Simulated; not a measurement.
# Mo_V (+1) in a 28-atom cell of NaCaVO4 (Cmcm)

Wanted: the geometry of Mo_V at charge +1 in NaCaVO4 (Cmcm), and the states that it brings. We take a cell of 28 host atoms with 1 V taken out and 1 Mo put in.

Main program and level: unnamed code; plane-wave PAW DFT, PBEsol; relaxation and single points of a defect supercell at fixed charge in a uniform background.

### Step 1. Starting point

The cell holds 28 atoms: 4 Na, 4 Ca, 3 V, 1 Mo and 16 O. Its edges and angles: a = 5.850 Å, b = 9.253 Å, c = 7.106 Å, α = 90.0°, β = 90.0°, γ = 90.0°. It derives from NaCaVO4 (space group Cmcm). Nearest the centre at fractional (0.500, 0.352, 0.250): Mo12 at 0.00 Å, O14 at 1.69 Å, O20 at 1.69 Å, O28 at 1.74 Å, O23 at 1.74 Å, Na4 at 3.03 Å, Na3 at 3.33 Å, Na2 at 3.57 Å. The cell carries charge +1.

The host's dielectric constants go in as inputs: (3.41, 3.40, 3.29) for the electrons alone, (23.61, 8.76, 7.34) with the ions, computed on the host (DFPT, PBEsol).

The cell's shortest repeat is 5.8 Å.

### Step 2. Relaxing the atoms, PBEsol

Random displacements of about 0.05 Å break the site symmetry at the start, so that the relaxation can reach a distorted minimum if there is one. Forces are taken at one point at (¼, ¼, ¼). The cell holds 1 electron fewer than the neutral one, with a uniform background that keeps it neutral on the whole.

The input, qp1.relax/input.yaml:

```yaml
crystal:
  lattice:
    - [5.84954686, 0.0, 0.0]
    - [0.0, 9.2529522, 0.0]
    - [0.0, 0.0, 7.10634231]
  atoms:
    - { symbol: Na, position: [0.0, 0.82040618, 0.75] }
    - { symbol: Na, position: [0.5, 0.32040618, 0.75] }
    - { symbol: Na, position: [0.0, 0.17959382, 0.25] }
    - { symbol: Na, position: [0.5, 0.67959382, 0.25] }
    - { symbol: Ca, position: [0.0, 0.5, 0.5] }
    - { symbol: Ca, position: [0.5, 0.0, 0.5] }
    - { symbol: Ca, position: [0.0, 0.5, 0.0] }
    - { symbol: Ca, position: [0.5, 0.0, 0.0] }
    - { symbol: V, position: [0.0, 0.14794337, 0.75] }
    - { symbol: V, position: [0.5, 0.64794337, 0.75] }
    - { symbol: V, position: [0.0, 0.85205663, 0.25] }
    - { symbol: Mo, position: [0.5, 0.35205663, 0.25] }
    - { symbol: O, position: [0.0, 0.74561744, 0.05756989] }
    - { symbol: O, position: [0.5, 0.24561744, 0.05756989] }
    - { symbol: O, position: [0.0, 0.25438256, 0.55756989] }
    - { symbol: O, position: [0.5, 0.75438256, 0.55756989] }
    - { symbol: O, position: [0.0, 0.25438256, 0.94243011] }
    - { symbol: O, position: [0.5, 0.75438256, 0.94243011] }
    - { symbol: O, position: [0.0, 0.74561744, 0.44243011] }
    - { symbol: O, position: [0.5, 0.24561744, 0.44243011] }
    - { symbol: O, position: [0.24110214, 0.03747483, 0.75] }
    - { symbol: O, position: [0.74110214, 0.53747483, 0.75] }
    - { symbol: O, position: [0.25889786, 0.46252517, 0.25] }
    - { symbol: O, position: [0.75889786, 0.96252517, 0.25] }
    - { symbol: O, position: [0.25889786, 0.53747483, 0.75] }
    - { symbol: O, position: [0.75889786, 0.03747483, 0.75] }
    - { symbol: O, position: [0.24110214, 0.96252517, 0.25] }
    - { symbol: O, position: [0.74110214, 0.46252517, 0.25] }
  host:
    repeats: [1, 1, 1]
    atoms:
      - { symbol: Na, position: [0.0, 0.82040618, 0.75] }
      - { symbol: Na, position: [0.5, 0.32040618, 0.75] }
      # ... 26 more atoms of the perfect host
total_charge: 1
basis:
  ecutwfc: 420
  xc_grid: 2
hamiltonian:
  xc: pbesol
  pseudopotentials: { kind: paw, paw: { folder: soft_1 }, xc_functional: pbe }
kpoints:
  mp_grid: { grid: [1, 1, 1], shift: [0.25, 0.25, 0.25] }
scf:
  occupations: { method: fixed }
  max_iter: 100
output:
  forces: true
  charged_corrections:
    epsilon: [3.41, 3.4, 3.29]
    static_epsilon: [23.61, 8.76, 7.34]
    defect_position: [0.5, 0.352057, 0.25]
relax:
  f_tol: 0.02
  max_steps: 80
  random_displacement: { amplitude: 0.05, seed: 4936 }
checkpoint:
  write: "../qp1.relax.run"
  compress: false
  write_wavefunctions: true
  write_every: 100000
```

Run with:

```sh
dft run input.yaml --threads 4 --pin off --max-ram 15073MiB --backend cpu --events-out ev --progress --plain --runs-dir out
```

Numbers of over 12 decimals in the logs are rounded to 6 here.

The log of the run:

```text
[... repeated set-up lines and file paths are left out, and long positions are rounded to six places ...]
Engine: dft, aarch64-unknown-linux-gnu
Pseudopotentials: kind: paw
Pseudopotential: Na, paw, valence charge 9, recommended cutoff 420 eV (normal), soft_1/Na.paw
Pseudopotential: Ca, paw, valence charge 10, recommended cutoff 420 eV (normal), soft_1/Ca.paw
Pseudopotential: V, paw, valence charge 13, recommended cutoff 420 eV (normal), soft_1/V.paw
Pseudopotential: Mo, paw, valence charge 14, recommended cutoff 420 eV (normal), soft_1/Mo.paw
Pseudopotential: O, paw, valence charge 6, recommended cutoff 420 eV (normal), soft_1/O.paw
Functional definition: PBEsol
  exchange = pbesol_x
  correlation = pbesol_c
Crystal: 28 atoms, lattice volume = 384.635 Å³
Basis set: ecut = 420 eV, 7527 PW (Γ), exchange–correlation on 80×128×96 points (8 copies of the dense FFT grid, shifted against one another)
Bands: 140, of which v1, the nominal top of the filled ones, is band 112 counted from 1 (111 counted from 0)
Symmetry: 1 space group operations
k-points: 1
Non-local potential: Na, projectors of the file, l = 0: 3, l = 1: 2, l = 2: 1
Non-local potential: Ca, projectors of the file, l = 0: 3, l = 1: 2, l = 2: 2
Non-local potential: V, projectors of the file, l = 0: 3, l = 1: 2, l = 2: 3, l = 3: 1
Non-local potential: Mo, projectors of the file, l = 0: 3, l = 1: 2, l = 2: 2, l = 3: 1
Non-local potential: O, projectors of the file, l = 0: 2, l = 1: 2, l = 2: 1
PAW form: soft (Blöchl's): semilocal exchange-correlation on the pseudo side does not see the compensation charge
PAW frozen core: Na, regenerated for the run's functional, and the local potential with it (the file was generated under x = pbe(κ = 0.804, μ = 0.219515), c = pbe(β = 0.066725))
PAW frozen core: Ca, regenerated for the run's functional, and the local potential with it (the file was generated under x = pbe(κ = 0.804, μ = 0.219515), c = pbe(β = 0.066725))
PAW frozen core: V, regenerated for the run's functional, and the local potential with it (the file was generated under x = pbe(κ = 0.804, μ = 0.219515), c = pbe(β = 0.066725))
PAW frozen core: Mo, regenerated for the run's functional, and the local potential with it (the file was generated under x = pbe(κ = 0.804, μ = 0.219515), c = pbe(β = 0.066725))
PAW frozen core: O, regenerated for the run's functional, and the local potential with it (the file was generated under x = pbe(κ = 0.804, μ = 0.219515), c = pbe(β = 0.066725))
PAW one-centre angular grid: Na, 110 points (default); XC on 64 Gauss nodes
PAW one-centre angular grid: Ca, 110 points (default); XC on 64 Gauss nodes
PAW one-centre angular grid: V, 590 points (default); XC on 64 Gauss nodes
PAW one-centre angular grid: Mo, 590 points (default); XC on 64 Gauss nodes
PAW one-centre angular grid: O, 110 points (default); XC on 64 Gauss nodes
Initial density: superposition of atomic densities (chi_scale 0.1, normalization cell, long waves kept (reshape's long-wave potential 0.23 eV rms))
Initial wavefunctions: pseudopotential atomic-orbital guess
Functional: x = pbesol(κ = 0.804, μ = 0.123457), c = pbesol(β = 0.046)
SCF iter   1: F=—  HF=-35657.369942 eV  |F-HF|=—  |Δ(HF+E_count)|=         —  Δρ=8.87e-2  dr2=4.68e1  ethr=3.10e-3  ⟨swp⟩=6.0  Hψ=417  notcnv=0  defer=24
preconditioner: auto → Resta (q_TF=auto, 2.493 Å⁻¹)  ε∞=4.3  [insulator: Δε(μ)=2.237 eV  Ē_g=12.933 eV  n_scr=110 (ndim 8)  ℏωp=23.3 eV  f_vac=0.000  ε∞_Penn≈4.3]
SCF iter   2: F=—  HF=-35646.442541 eV  |F-HF|=—  |Δ(HF+E_count)|=    1.09e1  Δρ=5.17e-2  dr2=1.33e1  ethr=3.10e-3  ⟨swp⟩=3.0  Hψ=312  notcnv=0  defer=26
SCF iter   3: F=—  HF=-35645.233914 eV  |F-HF|=—  |Δ(HF+E_count)|=    1.21e0  Δρ=5.66e-2  dr2=1.50e1  ethr=3.10e-3  ⟨swp⟩=3.0  Hψ=263  notcnv=0  defer=25
SCF iter   4: F=—  HF=-35643.433353 eV  |F-HF|=—  |Δ(HF+E_count)|=    1.80e0  Δρ=1.71e-2  dr2=1.49e0  ethr=3.10e-3  ⟨swp⟩=4.0  Hψ=265  notcnv=0  defer=26
SCF iter   5: F=—  HF=-35643.239010 eV  |F-HF|=—  |Δ(HF+E_count)|=   1.94e-1  Δρ=8.16e-3  dr2=3.12e-1  ethr=6.65e-4  ⟨swp⟩=4.0  Hψ=210  notcnv=0  defer=25
SCF iter   6: F=—  HF=-35643.231728 eV  |F-HF|=—  |Δ(HF+E_count)|=   7.28e-3  Δρ=5.84e-3  dr2=1.56e-1  ethr=1.40e-4  ⟨swp⟩=5.0  Hψ=205  notcnv=0  defer=26
SCF iter   7: F=—  HF=-35643.221892 eV  |F-HF|=—  |Δ(HF+E_count)|=   9.84e-3  Δρ=2.23e-3  dr2=2.03e-2  ethr=6.95e-5  ⟨swp⟩=5.0  Hψ=170  notcnv=0  defer=26
SCF iter   8: F=—  HF=-35643.225982 eV  |F-HF|=—  |Δ(HF+E_count)|=   4.09e-3  Δρ=9.17e-4  dr2=3.57e-3  ethr=9.06e-6  ⟨swp⟩=5.0  Hψ=174  notcnv=0  defer=26
SCF iter   9: F=—  HF=-35643.227651 eV  |F-HF|=—  |Δ(HF+E_count)|=   1.67e-3  Δρ=3.57e-4  dr2=5.51e-4  ethr=1.60e-6  ⟨swp⟩=2.0  Hψ=190  notcnv=0  defer=26
SCF iter  10: F=—  HF=-35643.227882 eV  |F-HF|=—  |Δ(HF+E_count)|=   2.31e-4  Δρ=2.90e-4  dr2=3.55e-4  ethr=2.46e-7  ⟨swp⟩=3.0  Hψ=219  notcnv=0  defer=26
SCF iter  11: F=—  HF=-35643.227883 eV  |F-HF|=—  |Δ(HF+E_count)|=   1.69e-6  Δρ=1.65e-4  dr2=1.25e-4  ethr=1.59e-7  ⟨swp⟩=2.0  Hψ=216  notcnv=0  defer=26
SCF iter  12: F=—  HF=-35643.227878 eV  |F-HF|=—  |Δ(HF+E_count)|=   5.78e-6  Δρ=7.10e-5  dr2=2.32e-5  ethr=5.59e-8  ⟨swp⟩=2.0  Hψ=218  notcnv=0  defer=26
SCF iter  13: F=-35643.227881 eV  HF=-35643.227882 eV  |F-HF|=1.01e-6  |Δ(HF+E_count)|=   4.45e-6  Δρ=3.42e-5  dr2=4.94e-6  ethr=4.46e-9  ⟨swp⟩=4.0  Hψ=414  notcnv=0
SCF 1 converged in 13 iterations: F = -35643.227881 eV  dr2 = 4.94e-6
  greatest PAW one-centre occupation: 1.000 electrons in one spin orbital (limit 2), on the V atom at site 10 (counted from 0), in its partial waves of l = 0
relax step   1: F+E_penalty+E_count = -35643.22788112 eV  Δ(F+E_penalty+E_count) = +0.000e0 eV  max|allowed force component| = 5.931e0 eV/Å  Δτ_max = 0.0000 Å  (13 SCF iters, dr2 threshold 1.00e-5 eV, accepted)
[... the SCF cycles and remarks between the steps are left out from here to the last step ...]
relax step   2: F+E_penalty+E_count = -35644.28030985 eV  Δ(F+E_penalty+E_count) = -1.052e0 eV  max|allowed force component| = 1.471e0 eV/Å  Δτ_max = 0.1128 Å  (8 SCF iters, dr2 threshold 1.00e-4 eV, accepted)
relax step   3: F+E_penalty+E_count = -35644.39583921 eV  Δ(F+E_penalty+E_count) = -1.155e-1 eV  max|allowed force component| = 3.401e-1 eV/Å  Δτ_max = 0.0655 Å  (7 SCF iters, dr2 threshold 1.00e-4 eV, accepted)
relax step   4: F+E_penalty+E_count = -35644.41348695 eV  Δ(F+E_penalty+E_count) = -1.765e-2 eV  max|allowed force component| = 8.664e-2 eV/Å  Δτ_max = 0.0281 Å  (7 SCF iters, dr2 threshold 7.23e-6 eV, accepted)
relax step   5: F+E_penalty+E_count = -35644.41536841 eV  Δ(F+E_penalty+E_count) = -1.881e-3 eV  max|allowed force component| = 3.745e-2 eV/Å  Δτ_max = 0.0144 Å  (9 SCF iters, dr2 threshold 4.69e-7 eV, accepted)
SCF iter   1: F=—  HF=-35644.416767 eV  |F-HF|=—  |Δ(HF+E_count)|=         —  Δρ=1.19e-3  dr2=3.45e-3  ethr=3.28e-5  ⟨swp⟩=5.0  Hψ=251  notcnv=0  defer=26
SCF iter   2: F=—  HF=-35644.416002 eV  |F-HF|=—  |Δ(HF+E_count)|=   7.65e-4  Δρ=6.65e-4  dr2=1.09e-3  ethr=1.54e-6  ⟨swp⟩=2.0  Hψ=155  notcnv=0  defer=26
SCF iter   3: F=—  HF=-35644.415785 eV  |F-HF|=—  |Δ(HF+E_count)|=   2.17e-4  Δρ=5.15e-4  dr2=1.02e-3  ethr=4.86e-7  ⟨swp⟩=2.0  Hψ=210  notcnv=0  defer=23
SCF iter   4: F=—  HF=-35644.415617 eV  |F-HF|=—  |Δ(HF+E_count)|=   1.69e-4  Δρ=1.37e-4  dr2=8.24e-5  ethr=4.55e-7  ⟨swp⟩=2.0  Hψ=184  notcnv=0  defer=23
SCF iter   5: F=—  HF=-35644.415954 eV  |F-HF|=—  |Δ(HF+E_count)|=   3.38e-4  Δρ=5.96e-5  dr2=1.17e-5  ethr=3.68e-8  ⟨swp⟩=2.0  Hψ=217  notcnv=0  defer=20
SCF iter   6: F=—  HF=-35644.415956 eV  |F-HF|=—  |Δ(HF+E_count)|=   1.72e-6  Δρ=2.01e-5  dr2=1.83e-6  ethr=5.23e-9  ⟨swp⟩=2.0  Hψ=142  notcnv=0  defer=20
SCF iter   7: F=—  HF=-35644.415957 eV  |F-HF|=—  |Δ(HF+E_count)|=   6.69e-7  Δρ=1.54e-5  dr2=9.89e-7  ethr=8.19e-10  ⟨swp⟩=2.0  Hψ=207  notcnv=0  defer=20
SCF iter   8: F=-35644.415957 eV  HF=-35644.415957 eV  |F-HF|=2.30e-8  |Δ(HF+E_count)|=   5.88e-8  Δρ=4.21e-6  dr2=6.20e-8  ethr=4.46e-11  ⟨swp⟩=3.0  Hψ=480  notcnv=0
SCF 6 converged in 8 iterations: F = -35644.415957 eV  dr2 = 6.20e-8
relax step   6: F+E_penalty+E_count = -35644.41595653 eV  Δ(F+E_penalty+E_count) = -5.881e-4 eV  max|allowed force component| = 1.459e-2 eV/Å  Δτ_max = 0.0176 Å  (8 SCF iters, accepted)
NSCF: frozen V_eff on 1 k-points
the band table was solved once a step of the walk had ended and its energy, with any forces and stress, was formed, with the checks that follow a solve (648 applications of the Hamiltonian). They found nothing against the state; [...]
SCF converged after 8 iterations
Free energy (F): -35644.415957 eV
Harris-Foulkes:  -35644.415957 eV  (|F-HF|=2.30e-8)
Internal energy: -35644.415957 eV  (E = F + TS)
E sigma→0 (E₀):  -35644.415957 eV
Fermi energy:    4.844738 eV
--- Per-component energies (eV) ---
  E_band       = -2589.086369
  E_kinetic    = 5456.165318
  E_local      = -20429.237079  (includes V_loc(G=0)·N_el)
  E_nonlocal   = 2706.662964
  E_hartree    = 7374.707170
  E_xc         = -2296.249450
  E_vxc        = -2919.334791  (∫ρ·V_xc dr)
  E_paw        = -13459.294911  (= ΣΔE_a)
  E_vpaw       = -2152.767810  (= ΣTr[D̂ρ^β])
  E_aug_tail   = 0.015851  (compensation charges beyond the density's cutoff)
  E_ewald      = -14999.102718
  E_core_change = 1.916898  (= ΣΔE_core)
  E_smearing   = -0.000000  (= −TS)
  E_closure    = 0.000000  (closes the sum)
  E_deformation_potential = 15.066108  (in the stress; not in F)
  Σ components = -35644.415957   (vs F -35644.415957, Δ=0.00e0)
--- Forces (eV/Å), atoms counted from 1 ---
  atom   1  Na     0.00057990     0.00030582    -0.00079707
  atom   2  Na    -0.00171008     0.00074138    -0.00079375
  atom   3  Na    -0.00060733     0.00137732     0.00029829
  atom   4  Na     0.00245029     0.00067047     0.00063785
  atom   5  Ca     0.00064558     0.00299989     0.00103260
  atom   6  Ca    -0.00104695     0.00106525    -0.00140834
  atom   7  Ca    -0.00400857     0.00346234    -0.00066516
  atom   8  Ca    -0.00150879     0.00101248     0.00005946
  atom   9  V      0.01459021     0.00028218    -0.00144511
  atom  10  V      0.00558205    -0.00038460    -0.00908329
  atom  11  V     -0.01416604    -0.00292108     0.00372647
  atom  12  Mo    -0.01084203    -0.00121980     0.00337772
  atom  13  O     -0.00059343     0.00227723    -0.00251150
  atom  14  O     -0.00144611     0.00276886    -0.00213701
  atom  15  O     -0.00518992     0.00124803     0.00056292
  atom  16  O     -0.00308363     0.00178415     0.00274566
  atom  17  O     -0.00119216    -0.00395650     0.00125325
  atom  18  O     -0.00045954    -0.00468249     0.00508554
  atom  19  O      0.00520572    -0.00273012    -0.00051039
  atom  20  O      0.00788447    -0.00342820    -0.00051266
  atom  21  O     -0.00488039     0.00200302     0.00116879
  atom  22  O     -0.00080894    -0.00139611    -0.00080937
  atom  23  O      0.00371390    -0.00258488    -0.00800551
  atom  24  O      0.00498764    -0.00071721    -0.00123622
  atom  25  O     -0.00317901     0.00229706     0.00413139
  atom  26  O     -0.00413175    -0.00186843     0.00049047
  atom  27  O      0.00794627     0.00021533    -0.00108754
  atom  28  O      0.00526825     0.00141782     0.00642776
  max |Σ_I F_I| component: 3.92e-5 eV/Å
--- Charged-cell corrections in eV (Makov–Payne, q = +1.000 e, ε = [23.610, 8.760, 7.340]) ---
  F (periodic)     = -35644.415957  (uncorrected; the corrections below are reported, never added to it)
  E_corr1          = +0.168796  (monopole, q²α_M/2ε̄L, of the cell on which ε is isotropic)
  F Makov-Payne    = -35644.247161  (F + E_corr1; no measured alignment; for a localised charge, not one spread in a band: unchecked)
  no potential alignment in this run, which stands beside a crystal: run the host's input off dft write-host-input, and read the two finished runs by dft place-levels (neither reads a slab, a wire or a sheet, whose cell leaves a vacuum)
--- Band table (eV) ---
  k-point 0: bands = ["-57.9950", "-57.9110", "-57.8792", "-56.3636", [... 132 left out ...] "12.5500", "12.6365", "12.6640", "12.7101"]
--- Relaxed structure (6 steps of the walk, 6 accepted, 0 SCFs on fresh bases) ---
  F+E_penalty+E_count = -35644.41595653 eV   max|allowed force component| = 1.459e-2 eV/Å
  atoms:
    - { symbol: Na, position: [-0.001226, 0.827135, 0.749551] }
    - { symbol: Na, position: [0.498990, 0.314653, 0.749602] }
    - { symbol: Na, position: [-0.001379, 0.168627, 0.249386] }
    - { symbol: Na, position: [0.495629, 0.696111, 0.249368] }
    - { symbol: Ca, position: [-0.001066, 0.504512, 0.509201] }
    - { symbol: Ca, position: [0.498947, -0.009176, 0.503609] }
    - { symbol: Ca, position: [-0.001489, 0.504509, -0.010347] }
    - { symbol: Ca, position: [0.498960, -0.009199, -0.004693] }
    - { symbol: V, position: [-0.000924, 0.151796, 0.749421] }
    - { symbol: V, position: [0.499160, 0.642802, 0.749381] }
    - { symbol: V, position: [-0.001030, 0.851292, 0.249531] }
    - { symbol: Mo, position: [0.498807, 0.353358, 0.249548] }
    - { symbol: O, position: [0.000200, 0.745697, 0.056397] }
    - { symbol: O, position: [0.499330, 0.241995, 0.051619] }
    - { symbol: O, position: [-0.000787, 0.257441, 0.554615] }
    - { symbol: O, position: [0.499217, 0.748535, 0.557092] }
    - { symbol: O, position: [-0.000814, 0.257475, 0.944206] }
    - { symbol: O, position: [0.500033, 0.748551, 0.941660] }
    - { symbol: O, position: [-4.393090717046785e-5, 0.745735, 0.442696] }
    - { symbol: O, position: [0.499403, 0.242102, 0.447570] }
    - { symbol: O, position: [0.240149, 0.041465, 0.749488] }
    - { symbol: O, position: [0.737853, 0.530554, 0.749226] }
    - { symbol: O, position: [0.252600, 0.467476, 0.249332] }
    - { symbol: O, position: [0.755650, 0.960669, 0.249448] }
    - { symbol: O, position: [0.259836, 0.531023, 0.749640] }
    - { symbol: O, position: [0.757747, 0.041667, 0.749446] }
    - { symbol: O, position: [0.242064, 0.960961, 0.249519] }
    - { symbol: O, position: [0.744420, 0.467916, 0.249573] }
```

Wall time 17 s (4 threads of Arm Neoverse V1, shared host); peak memory 0.69 GiB; 60 s of CPU time.

The steps of the relaxation:

| step | energy less that of the first step (eV) | largest force component (eV/Å) |
| --- | --- | --- |
| 1 | 0.0000 | 5.9308 |
| 2 | -1.0524 | 1.4715 |
| 3 | -1.1680 | 0.3401 |
| 4 | -1.1856 | 0.0866 |
| 5 | -1.1875 | 0.0375 |
| 6 | -1.1881 | 0.0146 |

The atoms that moved most (Å, from the sites as typed, ahead of the random displacement, the mean shift of all atoms taken out):

| atom | dx | dy | dz | length |
| --- | --- | --- | --- | --- |
| Na4 | -0.019 | 0.158 | -0.001 | 0.159 |
| Na3 | -0.002 | -0.097 | -0.001 | 0.097 |
| Ca8 | 0.000 | -0.080 | -0.030 | 0.086 |
| Ca6 | 0.000 | -0.080 | 0.029 | 0.085 |
| Ca7 | -0.002 | 0.046 | -0.070 | 0.084 |
| Ca5 | 0.000 | 0.046 | 0.069 | 0.083 |
| Na1 | -0.001 | 0.067 | 0.001 | 0.067 |
| O22 | -0.013 | -0.059 | -0.002 | 0.061 |

Final coordinates:

```xyz
28
Lattice="5.8495 0.0000 0.0000 0.0000 9.2530 0.0000 0.0000 0.0000 7.1063" Properties=species:S:1:pos:R:3 pbc="T T T"
Na   -0.0072    7.6534    5.3266
Na    2.9189    2.9115    5.3269
Na   -0.0081    1.5603    1.7722
Na    2.8992    6.4411    1.7721
Ca   -0.0062    4.6682    3.6186
Ca    2.9186   -0.0849    3.5788
Ca   -0.0087    4.6682   -0.0735
Ca    2.9187   -0.0851   -0.0333
V    -0.0054    1.4046    5.3256
V     2.9199    5.9478    5.3254
V    -0.0060    7.8770    1.7733
Mo    2.9178    3.2696    1.7734
O     0.0012    6.8999    0.4008
O     2.9209    2.2392    0.3668
O    -0.0046    2.3821    3.9413
O     2.9202    6.9262    3.9589
O    -0.0048    2.3824    6.7099
O     2.9250    6.9263    6.6918
O    -0.0003    6.9003    3.1459
O     2.9213    2.2402    3.1806
O     1.4048    0.3837    5.3261
O     4.3161    4.9092    5.3243
O     1.4776    4.3255    1.7718
O     4.4202    8.8890    1.7727
O     1.5199    4.9135    5.3272
O     4.4325    0.3855    5.3258
O     1.4160    8.8917    1.7732
O     4.3545    4.3296    1.7736
```

The largest force component ends at 0.0146 eV/Å, within the tolerance of 0.02 eV/Å. The energy fell by 1.19 eV, counted from the randomly displaced start.

Neighbours of Mo12 at the end:

| atom | distance (Å) |
| --- | --- |
| O20 | 1.744 |
| O14 | 1.744 |
| O28 | 1.785 |
| O23 | 1.786 |
| Na4 | 3.172 |
| Na3 | 3.387 |
| Na2 | 3.571 |
| Ca5 | 3.730 |
| Ca7 | 3.730 |
| O15 | 3.745 |
| O17 | 3.747 |

(Continued in part 2 of 2.)

[Logs are printed without paths, hosts, clocks, repeated set-up lines and the standing remarks that a program may print on its own settings, such as how far it seeks lower states.]

[Hosts, paths, dates, database ids (printed as entryN), source tags and the programs' standing remarks are cut or masked in the printed files.]

[A defect's name tells the site on which it was built; relaxed atoms can leave that site.]

[For some hosts the program warned that the k-mesh of the response run may be too coarse for force constants and the static dielectric constant; such warnings are not shown here.]
